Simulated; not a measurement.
# Al_Si in SiC (P6_3mc), charge +1, part 2 of 2

Wanted: the geometry of Al_Si at charge +1 in SiC (P6_3mc), and the states that it brings. We take a cell of 108 host atoms with 1 Si taken out and 1 Al put in.

Plane-wave PAW DFT, r2SCAN; relaxation and single points of a defect supercell at fixed charge in a uniform background.

So far: The starting structure; Relaxation, r2SCAN.

## Step 3: Levels and charges at this geometry

Level of this step: plane-wave PAW DFT, r2SCAN; single point of a charged defect supercell on the structure relaxed with r2SCAN; PAW set soft_1.

Defect states can disperse in a cell of this size, so the energy is taken again at a 2×2×2 shifted mesh, on the relaxed structure. This run also reports how far each state near the gap is spread, and the spin density at the nuclei.

The sampling is now a 2×2×2 shifted mesh.

The input, qp1_M2.point/input.yaml:

```yaml
crystal:
  checkpoint: "../qp1_M2.relax.run"
  host: checkpoint
total_charge: 1
basis:
  ecutwfc: 500
  xc_grid: 2
hamiltonian:
  xc: r2scan
  pseudopotentials: { kind: paw, paw: { folder: soft_1 } }
kpoints:
  mp_grid: { grid: [2, 2, 2], shift: [0.5, 0.5, 0.5] }
magnetization:
  spin_polarized: true
  initial_magnetization: 2
  spin_locking: { lock_magnetization: hard }
scf:
  occupations: { method: fermi_dirac, width: 0.01 }
  max_iter: 100
output:
  forces: true
  eigenvalues: true
  charged_corrections:
    epsilon: [7.09, 7.09, 7.35]
    static_epsilon: [10.43, 10.43, 10.95]
    defect_position: [0.666667, 0.666667, 0.499722]
  eigenstates: { localisation: true }
  populations: true
  efg: {}
checkpoint:
  read: "../qp1_M2.relax.run"
  write: "../qp1_M2.point.run"
  compress: false
  write_wavefunctions: false
  write_every: 100000
```

Started as:

```sh
$ dft run input.yaml --threads 4 --pin off --max-ram 15073MiB --backend cpu --events-out ev --progress --plain --runs-dir out
```

Numbers of over 12 decimals in the logs are rounded to 6 here.

Output:

```text
[...]
crystal.checkpoint: the structure is that of <dir>, a `relax` run, at its step 7: its result, under r2scan at a charge of 1 e; 108 atoms read, 0 with a starting moment; crystal.structure_sha256 for this input is
[...]
Crystal: 108 atoms, lattice volume = 1116.095 Å³
Basis set: ecut = 500 eV, 28399 PW (Γ), exchange–correlation on 144×144×240 points (8 copies of the dense FFT grid, shifted against one another)
Bands: 324, of which v1, the nominal top of the filled ones, is band 215 counted from 1 (214 counted from 0)
Symmetry: 1 space group operations
[...]
k-points: 4 of 8 (time reversal used)
[...]
Stability of the state it starts from, as read at its close in the collinear treatment: not read, because the mixer in use, unlike msr1, does not test its closes by its own steps (another_mixer); its run was given moments
Starting moments: Σ|m| = 2 μB on 108 of 108 sites; this step starts from the density that it was given
[...]
SCF iter   1: F=—  HF=-48040.648671 eV  |F-HF|=—  |Δ(HF+E_count)|=         —  Δρ=2.20e-3 (↑1.51e-3 ↓2.20e-3)  dr2=1.75e-1  dr2_τ=1.82e-3  dr2_m=1.27e-2  M=2.000 μB ∫|m|=2.251 μB  β_m=1.20  ethr=4.13e-5  ⟨swp⟩=8.2  Hψ=18813  notcnv=0  defer=4
[...]
spin=Collinear: Kerker preconditioning applied to the charge; magnetization (m = ρ↑ − ρ↓) channel mixes plain (no charge-response kernel on spin).
SCF iter   2: F=—  HF=-48040.667735 eV  |F-HF|=—  |Δ(HF+E_count)|=   1.91e-2  Δρ=1.46e-3 (↑1.14e-3 ↓1.46e-3)  dr2=1.92e-1  dr2_τ=2.05e-4  dr2_m=1.21e-3  M=2.000 μB ∫|m|=2.258 μB  β_m=1.20  ethr=4.07e-5  ⟨swp⟩=4.8  Hψ=4658  notcnv=0  defer=2  κ⁻¹=1.0e0(r=1)
[...]
SCF iter  13: F=-48040.654085 eV  HF=-48040.654085 eV  |F-HF|=5.53e-10  |Δ(HF+E_count)|=   1.67e-8  Δρ=6.69e-7 (↑5.92e-7 ↓6.69e-7)  dr2=1.52e-8  dr2_τ=9.35e-11  dr2_m=3.87e-10  M=2.000 μB ∫|m|=2.248 μB  ethr=1.10e-11  ⟨swp⟩=3.0  Hψ=5740  notcnv=0
SCF 1 converged in 13 iterations: F = -48040.654085 eV  dr2 = 1.52e-8
[...]
this state was not tested for a lower state beside it, because the mixer in use, unlike msr1, does not test its closes by its own steps (another_mixer; see scf.mixing.algorithm and scf.lower_state_search)
SCF converged after 13 iterations
Magnetization: 2.0000 μB (216.0000 up, 214.0000 down)
Absolute magnetization: 2.2542 μB (∫|ρ↑−ρ↓|, with the PAW one-centre terms)
[...]
Per-site moments (μB) at R_I (Å): [(0.000363693, 0.776352), (0.000603105, 0.776963), (-0.000225288, 0.777676), [... 105 left out ...]
Free energy (F): -48040.654085 eV
[...]
Internal energy: -48040.647844 eV  (E = F + TS)
E sigma→0 (E₀):  -48040.650964 eV
Entropy (-TS):   -0.006241 eV (-0.058 meV/atom)
Fermi energy:    9.229677 (↑ 10.665863, ↓ 9.162215) eV
[...]
--- Forces (eV/Å), atoms counted from 1 ---
  atom   1  Si     0.00428119     0.01432389    -0.01003519
  atom   2  Si     0.04865088    -0.01664609     0.00179939
  [... 2 atoms left out ...]
  atom   5  Si    -0.21504528     0.12311498    -0.10258958
  [... 23 atoms left out ...]
  atom  29  Si     0.05557998     0.09328563     0.01536841
  [... 21 atoms left out ...]
  atom  51  Si    -0.07049142    -0.11848350    -0.08502454
  [... 7 atoms left out ...]
  atom  59  C      0.21181260     0.00908329     0.14112475
  [... 11 atoms left out ...]
  atom  71  C      0.17075095    -0.04481653    -0.07915701
  [... 5 atoms left out ...]
  atom  77  Si    -0.21500964    -0.17828411     0.14316553
  [... 11 atoms left out ...]
  atom  89  Si    -0.13738605    -0.14269406     0.06382718
  [... 11 atoms left out ...]
  atom 101  Al    -0.33284710     0.02254159    -0.06172967
  [... 2 atoms left out ...]
  atom 104  C     -0.01823055     0.08762780     0.01939340
  [... 2 atoms left out ...]
  atom 107  C      0.26643069    -0.10758493     0.11329818
  [... 1 atom left out ...]
  max |Σ_I F_I| component: 6.44e-2 eV/Å
--- PAW observables at the nuclei: V_zz in 10²¹ V/m², potentials from the cell's mean, atoms counted from 1 ---
  [... 8 lines on atoms farther from the defect left out ...]
  atom   5  Si V_zz =    -0.871531   η = 0.4248   by run symmetry: allowed
            electrostatic potential = -1361.527630 V   contact ρ = 12850.768584 e/Å³   contact ρ_s (e/Å³): all electrons -0.112929, valence -0.107439
  [... 46 lines on atoms farther from the defect left out ...]
  atom  29  Si V_zz =    -0.678749   η = 0.3196   by run symmetry: allowed
[...]
atom  51  Si V_zz =    -0.610848   η = 0.5888   by run symmetry: allowed
[...]
atom  59  C  V_zz =    -0.386194   η = 0.4036   by run symmetry: allowed
[...]
atom  71  C  V_zz =    -0.099211   η = 0.4056   by run symmetry: allowed
[...]
atom  77  Si V_zz =    +0.756883   η = 0.9391   by run symmetry: allowed
[...]
atom  89  Si V_zz =    -0.730532   η = 0.8256   by run symmetry: allowed
[...]
atom 101  Al V_zz =    +0.859285   η = 0.8688   by run symmetry: allowed
[...]
atom 104  C  V_zz =    -0.553335   η = 0.0648   by run symmetry: allowed
[...]
atom 107  C  V_zz =    -0.705788   η = 0.1355   by run symmetry: allowed
[...]
F Makov-Payne    = n/a  (the rows are of the electrons' constant alone; dft place-levels tells what screens the charge)
[...]
--- Band table (eV; the first three rows and the last of 8) ---
[...]
[... further k-points left out ...]
--- Löwdin populations: 108 sites ---
  site symbol       q [e]    m [muB]
     0     Si      2.9259    -0.0033
     1     Si      2.9259    -0.0030
  [... 2 atoms left out ...]
     4     Si      2.9319    -0.0073
  [... 23 atoms left out ...]
    28     Si      2.9365    -0.0059
  [... 21 atoms left out ...]
    50     Si      2.9371    -0.0086
  [... 7 atoms left out ...]
    58      C      4.9989     0.1510
  [... 11 atoms left out ...]
    70      C      4.9809     0.1817
  [... 5 atoms left out ...]
    76     Si      2.9374    -0.0095
  [... 11 atoms left out ...]
    88     Si      2.9380    -0.0074
  [... 11 atoms left out ...]
   100     Al      2.0717     0.0218
  [... 2 atoms left out ...]
   103      C      5.0154     0.1169
  [... 2 atoms left out ...]
   106      C      5.0161     0.1178
  [... 1 atom left out ...]
  spilling = 0.010031 (of n_electrons = 430.000000)
```

Run time: 8.9 min. Hardware: 4 threads of Arm Neoverse V1, shared host; peak memory 9.1 GiB; 34 min of CPU time.

Reading the cycles: dr2 is the Hartree energy of the density residual (eV), the measure of convergence; HF is the Harris–Foulkes estimate of the energy, which meets the free energy F at convergence.

Under r2SCAN at a 2×2×2 shifted mesh the largest force component on this structure is 0.33 eV/Å, so it isn't at rest in these settings.

States next to the filling edge at the first k-point, on the run's own zero (eigenstates.tsv). The participation number counts the atoms that a state is spread over, of 108; bands count from 0.

```
spin  band  energy (eV)  occupation  participation  largest share on  share
down   208        8.588        1.00           72.4               C93   0.03
down   209        8.667        1.00           65.7               C59   0.05
down   210        8.742        1.00           58.5               C20   0.04
down   211        8.835        1.00           61.5               C71   0.04
down   212        8.919        1.00           74.1               C43   0.02
down   213        8.978        1.00           66.1              C104   0.04
down   214        9.174        0.23           38.5               C59   0.08
down   215        9.288        0.00           26.3               C71   0.14
down   216       12.242        0.00           93.8              Si64   0.02
down   217       12.257        0.00          100.7               Si4   0.02
down   218       12.535        0.00           96.6              Si75   0.02
  up   210        8.669        1.00           59.1              C107   0.04
  up   211        8.760        1.00           62.7               C71   0.04
  up   212        8.861        1.00           74.2               C43   0.02
  up   213        8.913        1.00           68.0              C104   0.05
  up   214        9.031        1.00           47.4               C71   0.07
  up   215        9.142        1.00           66.3               C71   0.05
  up   216       12.226        0.00           95.0              Si64   0.02
  up   217       12.240        0.00          100.9               Si4   0.02
  up   218       12.520        0.00           96.8              Si75   0.02
  up   219       12.529        0.00           91.9              Si87   0.02
  up   220       12.813        0.00          105.3               Si4   0.01
```

Löwdin populations of the atoms near the centre, and their excess over far atoms of the same element, which can also hold differences between inequivalent host sites (the log counts sites from 0):

```csv
atom,distance from the centre (Å),electrons,excess
Al101,0.01,2.072,-
C107,1.96,5.016,0.051
C59,1.97,4.999,0.034
C104,1.99,5.015,0.050
C71,2.00,4.981,0.016
Si29,3.06,2.936,0.000
Si89,3.07,2.938,0.002
Si5,3.07,2.932,-0.004
```

The largest moments in the atoms' spheres: C71 0.11, C59 0.09, C107 0.07, C104 0.07, C47 0.06, C35 0.05 μB.

Contact couplings A = (2/3) μ0 ge μB gN μN ρs / (2S h), for each element's most abundant magnetic isotope:

| atom | isotope | distance from the centre (Å) | contact spin density (e/Å³) | A (MHz) |
| --- | --- | --- | --- | --- |
| Al101 | 27Al | 0.01 | -0.120 | -10.4 |
| Si77 | 29Si | 3.09 | -0.140 | 9.2 |
| Si65 | 29Si | 3.09 | -0.137 | 9.0 |
| Si63 | 29Si | 3.09 | -0.134 | 8.8 |
| Si53 | 29Si | 3.09 | -0.130 | 8.6 |
| C71 | 13C | 2.00 | 0.102 | 8.5 |
| Si41 | 29Si | 5.32 | -0.125 | 8.2 |
| Si89 | 29Si | 3.07 | -0.122 | 8.1 |
| Si51 | 29Si | 3.09 | -0.115 | 7.6 |
| Si5 | 29Si | 3.07 | -0.113 | 7.4 |

From the caveats of place-levels on the r2SCAN run of this state at a 2×2×2 shifted mesh, each cut to its opening words:

- charge +1 (2 μB): it parts from the run at its places by a charge that spreads by about 5.3 Å along one vector (2.6 Å or more is wide), by its potential at epsilon [7.09, 7.09, [...]
- charge +1 (2 μB): its alignment with the host at atomic sites is doubtful: the mean over the far sites moves by +0.1029 eV from their farther parts to their nearer, more than [...]
- charge +1 (2 μB): the host's ions (past the first shell or, of a walk that freed a part, those that it held) aren't shown at rest: they stand up to 0.020 Å off their sites, 0.35 [...]
- charge +1 (2 μB): its moments are held at its close (magnetization.spin_locking), by a field of 0.067 eV a Bohr magneton, and its energy and levels are of the state that this [...]
- charge +1 (2 μB): flagged: stability check not made

## Step 4: Results

```yaml
charge: +1
total_moment: 2.00 μB, locked in the input
energy_over_the_lowest_state_of_this_charge_uncorrected: 0.05 eV
energy_gained_in_the_first_finished_relaxation_of_this_state_as_set_up: 3.91 eV, from the randomly displaced start
largest_displacement_from_the_ideal_sites: 0.11 Å
neighbours_of_al101: C 1.96, C 1.98, C 1.98, C 2.01, Si 3.06, Si 3.07, Si 3.07, Si 3.08, Si 3.09, Si 3.09, Si 3.09, Si 3.09, Si 3.09, Si 3.10 Å
move_of_al101_off_its_site: 0.01 Å
states_at_the_filling_edge: filled in part
largest_moment_in_an_atom_s_sphere: 0.11 μB on C71
```

At charge +1 the cell relaxes by 3.91 eV from its start (a figure that depends in part on that start) in its first finished relaxation; after the last one (r2SCAN) atoms stand up to 0.11 Å from the ideal sites. place-levels (r2SCAN) holds charge +1 at 0 μB (lowest) and 2 μB (0.06 eV over the lowest), and puts (+1/0) at -0.03 eV (with band filling) above the valence top, with a gap of 2.37 eV. Another run of this charge, with another spin or start, lies 0.05 eV lower under r2SCAN at a 2×2×2 shifted mesh, a margin that sampling or further relaxation can turn. The energy fell by 3.907 eV from the randomly displaced start; against the sites as typed, C71 ends farthest off, by 0.11 Å, once the mean shift is taken out. Under r2SCAN at a 2×2×2 shifted mesh, some levels at the filling edge are filled in part, under a smearing of 0.01 eV. Under r2SCAN the spin or a carrier reads as spread out; as far as it is, those hyperfine couplings shrink as the cell grows and aren't those of a centre alone. Keep in mind: r2SCAN makes the gap too small and tends to spread out bound carriers; force components of up to 0.33 eV/Å remain in a run at the final settings.

[Logs are printed without paths, hosts, clocks, repeated set-up lines and the standing remarks that a program may print on its own settings, such as how far it seeks lower states.]

[Hosts, paths, dates, database ids (printed as entryN), source tags and the programs' standing remarks are cut or masked in the printed files.]

[A defect's name tells the site on which it was built; relaxed atoms can leave that site.]

[For some hosts the program warned that the k-mesh of the response run may be too coarse for force constants and the static dielectric constant; such warnings are not shown here.]
